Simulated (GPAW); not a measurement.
## AgBr: what the settings do to the optical spectrum

Aim: to see which settings the spectrum of AgBr depends on, and what each costs. The cell comes from an older database entry, whose edges can differ from later determinations, mostly by under a per cent.

Calculated with GPAW 26.7.0; DFT, PBE, plane-wave PAW (GPAW data sets), scalar-relativistic, RPA, optical limit.

Report form: the programs' logs are mostly left out.

The database entry behind the starting cell differs from later determinations by our own check (about 0.6 % short of the room-temperature cell), so it need not match the best structure at ambient conditions.

### Step 1. Set-up

Symmetry: Fm-3m, No. 225, cubic system. The conventional cell has a = 5.740 Å, b = 5.740 Å, c = 5.740 Å, α = 90.00°, β = 90.00°, γ = 90.00°. Nearest to Ag lie 6 Br at 2.87 Å. Nearest to Br lie 6 Ag at 2.87 Å. Farther neighbours and most contacts between anions are not listed.

### Step 2. Ground state

The self-consistent density comes first; it also tells whether there is a gap, which decides the occupations and the need for a Drude term.

This step: DFT, PBE, plane-wave PAW (GPAW data sets), scalar-relativistic, ground state (GPAW 26.7.0).

Input file gs.py:

```python
from ase import Atoms
from ase.dft.bandgap import bandgap
from gpaw import GPAW, PW, FermiDirac

atoms = Atoms(['Ag', 'Br'],
              cell=[[0.00000000, 2.87015000, 2.87015000],
                    [2.87015000, 0.00000000, 2.87015000],
                    [2.87015000, 2.87015000, 0.00000000]],
              scaled_positions=[[0.00000000, 0.00000000, 0.00000000],
                                [0.50000000, 0.50000000, 0.50000000]],
              pbc=[True, True, True])
atoms.calc = GPAW(mode=PW(450), xc='PBE', kpts={'size': (7, 7, 7), 'gamma': True},
                  occupations=FermiDirac(0.05), maxiter=150, txt='gs.txt')
print('energy (eV)', atoms.get_potential_energy())
print('Fermi level (eV)', atoms.calc.get_fermi_level())
print('valence electrons', atoms.calc.get_number_of_electrons())
print('gap (eV)', bandgap(atoms.calc, output=None)[0])
print('direct gap (eV)', bandgap(atoms.calc, direct=True, output=None)[0])
atoms.calc.write('gs.gpw')
```

Run with:

```console
OMP_NUM_THREADS=1 python gs.py
```

Wall time 6.6 s (1 thread of Arm Neoverse V1, shared host); peak memory 0.13 GiB.

This step gave:

- energy: -5.072 eV
- Fermi energy: 4.553 eV
- gap on the k-mesh: 0.7288 eV
- direct gap on the mesh: 2.615 eV
- electrons: 24

There is a gap, 0.73 eV on this mesh (points off the mesh can give less), so no carriers' term is needed.

### Step 3. Bands for the response

At the fixed density, many empty bands are solved on the mesh of the response, since the spectrum sums over them.

This step: DFT, PBE, plane-wave PAW (GPAW data sets), scalar-relativistic, bands at fixed density (GPAW 26.7.0).

Input file nscf.py:

```python
from ase.dft.bandgap import bandgap
from gpaw import GPAW, FermiDirac

calc = GPAW('gs.gpw').fixed_density(kpts={'size': (10, 10, 10), 'gamma': True}, nbands=43, convergence={'bands': 37},
                                    occupations=FermiDirac(0.001), txt='nscf.txt')
print('gap (eV)', bandgap(calc, output=None)[0])
print('direct gap (eV)', bandgap(calc, direct=True, output=None)[0])
print('top band over the Fermi level (eV)', min(calc.get_eigenvalues(kpt=k)[36] for k in range(len(calc.get_ibz_k_points()))) - calc.get_fermi_level())
calc.write('full.gpw', mode='all')
```

Run with:

```console
OMP_NUM_THREADS=1 python nscf.py
```

Wall time 43 s (1 thread); peak memory 0.18 GiB.

Numbers from this step:

* gap on the k-mesh: 0.6547 eV

### Step 4. Dielectric function, RPA

Transitions between filled and empty bands, summed over the zone, give the optical response, so mesh, band count and broadening shape it.

The induced potential is part of this response.

This step: DFT, PBE, plane-wave PAW (GPAW data sets), scalar-relativistic, RPA, optical limit (GPAW 26.7.0).

Input file df.py:

```python
from gpaw.response.df import DielectricFunction

df = DielectricFunction('full.gpw', frequencies={'type': 'nonlinear', 'domega0': 0.03, 'omega2': 8},
                        ecut=50,
                        eta=0.2,
                        nbands=37,
                        txt='df.txt')
for direction in ['x']:
    df.get_dielectric_function(xc='RPA', direction=direction, filename=f'df_{direction}.csv')
```

Run with:

```console
OMP_NUM_THREADS=1 python df.py
```

Wall time 7.6 s (1 thread); peak memory 0.24 GiB.

This step gave:

```
electronic dielectric constant ε∞, mean over x, y and z (by symmetry where fewer were run) : 5.762
main peak of Im epsilon, first axis                                                        : 4.408 eV
```

Values under the direct gap are tails of Lorentzian lines. Im ε, E ∥ x against photon energy; read off at these points:

```tsv
photon energy (eV)	Im ε, E ∥ x
0.0	0
1.0	0.0889
2.0	0.306
3.0	2.34
4.0	7.40
4.4	9.68
5.0	6.78
6.0	3.95
7.0	3.07
7.8	3.94
8.0	3.78
9.0	2.80
10.0	2.75
11.0	2.20
12.0	1.93
13.0	1.31
14.0	0.911
15.0	0.859
16.0	0.798
17.0	0.638
18.0	0.710
19.0	0.673
20.0	0.785
21.0	0.689
22.0	0.523
23.0	0.420
24.0	0.434
25.0	0.456
26.0	0.370
27.0	0.400
28.0	0.423
29.0	0.407
```

The Im ε, E ∥ x has its highest peak at 4.42 eV. 

### Step 5. Local-field cutoff, 20 eV

The size of the dielectric matrix is changed.

df.py: that of step 4 with these lines changed.

```diff
@@ -3,3 +3,3 @@
 df = DielectricFunction('full.gpw', frequencies={'type': 'nonlinear', 'domega0': 0.03, 'omega2': 8},
-                        ecut=50,
+                        ecut=20,
                         eta=0.2,
```

Run with:

```console
OMP_NUM_THREADS=1 python df.py
```

It took 7.7 s on 1 thread; peak memory 0.22 GiB.

Numbers from this step:

```
main peak of Im epsilon, first axis : 4.407 eV
```

The local-field cutoff is low, so local fields may not be converged.

The runs together. Table of Im ε by photon energy; read off at these points:

```tsv
photon energy (eV)	base run	local-field cutoff, 20 eV
0.0	0	0
1.0	0.0889	0.0888
2.0	0.306	0.306
3.0	2.34	2.35
4.0	7.40	7.35
4.4	9.68	9.60
5.0	6.78	6.73
6.0	3.95	3.95
7.0	3.07	3.09
7.8	3.94	3.96
8.0	3.78	3.81
9.0	2.80	2.81
10.0	2.75	2.75
11.0	2.20	2.20
12.0	1.93	1.93
13.0	1.31	1.32
14.0	0.911	0.922
15.0	0.859	0.873
16.0	0.798	0.809
17.0	0.638	0.647
18.0	0.710	0.727
19.0	0.673	0.686
20.0	0.785	0.805
21.0	0.689	0.711
22.0	0.523	0.546
23.0	0.420	0.446
24.0	0.434	0.459
25.0	0.456	0.479
26.0	0.370	0.393
27.0	0.400	0.430
28.0	0.423	0.436
29.0	0.407	0.421
```

ε∞ stays at 5.76 and the main peak stays at 4.41 eV, at about the same cost with the bands' step included (this step alone took 7.7 s, against 7.6 s).

### Step 6. Bootstrap kernel with scissors of 2 eV

A long-range kernel whose strength is iterated with ε.

This step: DFT, PBE, plane-wave PAW (GPAW data sets), scalar-relativistic, linear-response TDDFT with the bootstrap kernel, optical limit (GPAW 26.7.0).

Input file df.py:

```python
from gpaw.response.df import DielectricFunction

df = DielectricFunction('full.gpw', frequencies={'type': 'nonlinear', 'domega0': 0.03, 'omega2': 8},
                        ecut=50,
                        eta=0.2,
                        nbands=37,
                        eshift=2,
                        txt='df.txt')
for direction in ['x']:
    df.get_dielectric_function(xc='Bootstrap', direction=direction, filename=f'df_{direction}.csv')
```

Run with:

```console
OMP_NUM_THREADS=1 python df.py
```

The job ended after 7.6 s (1 thread; peak memory 0.24 GiB).

This step gave:

| Property | Result |
| --- | --- |
| electronic dielectric constant ε∞, mean over x, y and z (by symmetry where fewer were run) | 5.290 |
| main peak of Im epsilon, first axis | 5.963 eV |

The runs together. The Im ε by photon energy; read off at these points:

```tsv
photon energy (eV)	base run	bootstrap kernel with scissors of 2 eV
0.0	0	0
1.0	0.0889	0.0393
2.0	0.306	0.0944
3.0	2.34	0.205
4.0	7.40	0.609
4.4	9.68	1.41
5.0	6.78	5.11
6.0	3.95	13.2
7.0	3.07	5.54
7.8	3.94	3.99
8.0	3.78	3.77
9.0	2.80	3.12
10.0	2.75	3.51
11.0	2.20	2.58
12.0	1.93	2.52
13.0	1.31	1.98
14.0	0.911	1.73
15.0	0.859	1.15
16.0	0.798	0.825
17.0	0.638	0.804
18.0	0.710	0.748
19.0	0.673	0.608
20.0	0.785	0.684
21.0	0.689	0.661
22.0	0.523	0.764
23.0	0.420	0.658
24.0	0.434	0.499
25.0	0.456	0.411
26.0	0.370	0.430
27.0	0.400	0.447
28.0	0.423	0.365
29.0	0.407	0.399
```

ε∞ goes from 5.76 to 5.29 and the main peak goes from 4.41 to 5.96 eV, at about the same cost with the bands' step included (this step alone took 7.6 s, against 7.6 s). Kernel and scissors change together here, so their effects are mixed.

### Step 7. ALDA kernel

The adiabatic LDA kernel adds short-range exchange and correlation to the response; in crystals it binds no excitons.

This step: DFT, PBE, plane-wave PAW (GPAW data sets), scalar-relativistic, linear-response TDDFT with the ALDA kernel, optical limit (GPAW 26.7.0).

Input file df.py:

```python
from gpaw.response.df import DielectricFunction

df = DielectricFunction('full.gpw', frequencies={'type': 'nonlinear', 'domega0': 0.03, 'omega2': 8},
                        ecut=50,
                        eta=0.2,
                        nbands=37,
                        txt='df.txt')
for direction in ['x']:
    df.get_dielectric_function(xc='ALDA', direction=direction, filename=f'df_{direction}.csv')
```

Run with:

```console
OMP_NUM_THREADS=1 python df.py
```

The job ended after 11 s (1 thread; peak memory 0.51 GiB).

Read-outs, printed or worked out from the files:

* electronic dielectric constant ε∞, mean over x, y and z (by symmetry where fewer were run): 5.868
* main peak of Im epsilon, first axis: 4.406 eV

The runs together. The Im ε by photon energy; read off at these points:

```tsv
photon energy (eV)	base run	ALDA kernel
0.0	0	0
1.0	0.0889	0.0904
2.0	0.306	0.312
3.0	2.34	2.39
4.0	7.40	7.49
4.4	9.68	9.77
5.0	6.78	6.82
6.0	3.95	4.02
7.0	3.07	3.17
7.8	3.94	4.08
8.0	3.78	3.93
9.0	2.80	3.03
10.0	2.75	3.06
11.0	2.20	2.33
12.0	1.93	1.98
13.0	1.31	1.29
14.0	0.911	0.921
15.0	0.859	0.891
16.0	0.798	0.820
17.0	0.638	0.672
18.0	0.710	0.759
19.0	0.673	0.754
20.0	0.785	0.796
21.0	0.689	0.661
22.0	0.523	0.523
23.0	0.420	0.439
24.0	0.434	0.450
25.0	0.456	0.463
26.0	0.370	0.377
27.0	0.400	0.413
28.0	0.423	0.380
29.0	0.407	0.377
```

ε∞ goes from 5.76 to 5.87 and the main peak stays at 4.41 eV, at about the same cost with the bands' step included (this step alone took 11 s, against 7.6 s).

### Step 8. Fewer bands

Against step 4, at the same geometry, the band count changes.

How many empty bands does the window need?

This step: DFT, PBE, plane-wave PAW (GPAW data sets), scalar-relativistic, RPA, optical limit (GPAW 26.7.0).

Input file df.py:

```python
from gpaw.response.df import DielectricFunction

df = DielectricFunction('full.gpw', frequencies={'type': 'nonlinear', 'domega0': 0.03, 'omega2': 8},
                        ecut=50,
                        eta=0.2,
                        nbands=20,
                        txt='df.txt')
for direction in ['x']:
    df.get_dielectric_function(xc='RPA', direction=direction, filename=f'df_{direction}.csv')
```

Run with:

```console
OMP_NUM_THREADS=1 python df.py
```

Run time: 5 s. Hardware: 1 thread; peak memory 0.23 GiB.

Numbers from this step:

* electronic dielectric constant ε∞, mean over x, y and z (by symmetry where fewer were run): 5.638
* main peak of Im epsilon, first axis: 4.408 eV

The runs together. Im ε against photon energy; read off at these points:

```tsv
photon energy (eV)	base run	fewer bands
0.0	0	0
1.0	0.0889	0.0880
2.0	0.306	0.303
3.0	2.34	2.33
4.0	7.40	7.32
4.4	9.68	9.54
5.0	6.78	6.70
6.0	3.95	3.89
7.0	3.07	3.01
7.8	3.94	3.88
8.0	3.78	3.73
9.0	2.80	2.81
10.0	2.75	2.80
11.0	2.20	2.25
12.0	1.93	-
13.0	1.31	-
14.0	0.911	-
15.0	0.859	-
16.0	0.798	-
17.0	0.638	-
18.0	0.710	-
19.0	0.673	-
20.0	0.785	-
21.0	0.689	-
22.0	0.523	-
23.0	0.420	-
24.0	0.434	-
25.0	0.456	-
26.0	0.370	-
27.0	0.400	-
28.0	0.423	-
29.0	0.407	-
```

ε∞ goes from 5.76 to 5.64 and the main peak stays at 4.41 eV, at about the same cost with the bands' step included (this step alone took 5 s, against 7.6 s).

### Step 9. Coarser mesh, 6×6×6

The spectrum is a sum over the zone, so the mesh is the first thing to converge.

This step: DFT, PBE, plane-wave PAW (GPAW data sets), scalar-relativistic, bands at fixed density (GPAW 26.7.0).

nscf.py: that of step 3 with these lines changed.

```diff
@@ -3,3 +3,3 @@
 
-calc = GPAW('gs.gpw').fixed_density(kpts={'size': (10, 10, 10), 'gamma': True}, nbands=43, convergence={'bands': 37},
+calc = GPAW('gs.gpw').fixed_density(kpts={'size': (6, 6, 6), 'gamma': True}, nbands=43, convergence={'bands': 37},
                                     occupations=FermiDirac(0.001), txt='nscf.txt')
```

Run with:

```console
OMP_NUM_THREADS=1 python nscf.py
```

It took 17 s on 1 thread; peak memory 0.15 GiB.

Against step 3 (now k-mesh 6×6×6), the gap on the k-mesh stays at 0.65 eV.

### Step 10. Dielectric function on the coarser mesh, 6×6×6

This step: DFT, PBE, plane-wave PAW (GPAW data sets), scalar-relativistic, RPA, optical limit (GPAW 26.7.0).

df.py: that of step 8 with these lines changed.

```diff
@@ -5,3 +5,3 @@
                         eta=0.2,
-                        nbands=20,
+                        nbands=37,
                         txt='df.txt')
```

Run with:

```console
OMP_NUM_THREADS=1 python df.py
```

It took 4.4 s on 1 thread; peak memory 0.23 GiB.

Numbers from this step:

* electronic dielectric constant ε∞, mean over x, y and z (by symmetry where fewer were run): 5.915
* centre of weight of the strongest loss peak in the window: 18.73 eV

The sum runs over mesh points 0.32 Å⁻¹ apart with no interpolation, so peaks are partly noise of the mesh, and static values can be far off.

The Im ε has structure finer than the step of the table below, so its rows give means over 1 eV, whole bins alone (the curve runs from 0 to 29.9 eV). Peaks (eV: height): base run 4.4: 9.69; dielectric function on the coarser mesh, 6×6×6 4.7: 9.95, 7.0: 5.14.

The runs together. The Im ε by photon energy; means over each step:

```tsv
photon energy (eV)	base run	dielectric function on the coarser mesh, 6×6×6
1	0.0927	0.104
2	0.366	0.490
3	2.32	2.83
4	7.05	7.06
5	6.95	7.06
6	4.20	3.42
7	3.26	4.31
8	3.72	3.29
9	2.89	2.90
10	2.81	2.84
11	2.28	2.26
12	1.91	1.91
13	1.29	1.30
14	0.931	0.914
15	0.851	0.833
16	0.792	0.837
17	0.669	0.627
18	0.668	0.650
19	0.657	0.685
20	0.763	0.813
21	0.656	0.592
22	0.499	0.520
23	0.423	0.426
24	0.444	0.416
25	0.437	0.430
26	0.364	0.451
27	0.399	0.376
28	0.416	0.340
29	0.402	0.397
```

ε∞ goes from 5.76 to 5.91, in 42 % of the base run's time with the bands' step included (this step alone took 4.4 s, against 7.6 s).

### Step 11. Cost and result

Times include the step that made the bands; memory is that of the last step alone.

Times are for 1 thread of Arm Neoverse V1, shared host. The series side by side:

```tsv
no.	run	electronic dielectric constant ε∞, mean over x, y and z (by symmetry where fewer were run)	time	memory (GiB)
1	dielectric function, RPA	5.762	50 s	0.24
2	local-field cutoff, 20 eV	5.762	51 s	0.22
3	bootstrap kernel with scissors of 2 eV	5.290	51 s	0.24
4	ALDA kernel	5.868	54 s	0.51
5	fewer bands	5.638	48 s	0.23
6	dielectric function on the coarser mesh, 6×6×6 (k not converged)	5.915	21 s	0.23
```

### Step 12. Outcome

- electronic dielectric constant ε∞, mean over x, y and z (by symmetry where fewer were run) (RPA): 5.76
- main peak of Im epsilon, first axis: 4.41 eV

**Reading.** ε∞ moves most in “bootstrap kernel with scissors of 2 eV” (-8 %), “dielectric function on the coarser mesh, 6×6×6” (+3 %) and “fewer bands” (-2 %). It changes by under 1 % in “local-field cutoff, 20 eV”. On the mesh the gap is 0.65 eV and the least direct gap 2.61 eV, so on this mesh the band edges lie at different points. Across the runs of step 11 the electronic dielectric constant ε∞, mean over x, y and z (by symmetry where fewer were run) runs from 5.29 (bootstrap kernel with scissors of 2 eV) to 5.91 (dielectric function on the coarser mesh, 6×6×6 (k not converged)), while the wall time spans a factor of 2.5. In the base spectrum excitons and phonon-assisted transitions are missing; PBE gaps are as a rule too small, which pulls the onset down and ε∞ up. Long-range and bootstrap kernels model the attraction of electron and hole only roughly. The sum runs over mesh points, so small or evenly spaced maxima can still be ripples of the mesh. In this version of GPAW the matrix elements of the optical limit are incomplete, which can lower ε − 1 by up to a tenth where first-row anions or d states rule, and shift it by more in d metals.

[Machine, clock and banner lines and Python warnings are left out of the logs.]

[Logs are printed without paths, hosts, clocks, repeated set-up lines and the standing remarks that a program may print on its own settings, such as how far it seeks lower states.]

[Hosts, paths, dates, database ids (printed as entryN), source tags and the programs' standing remarks are cut or masked in the printed files.]
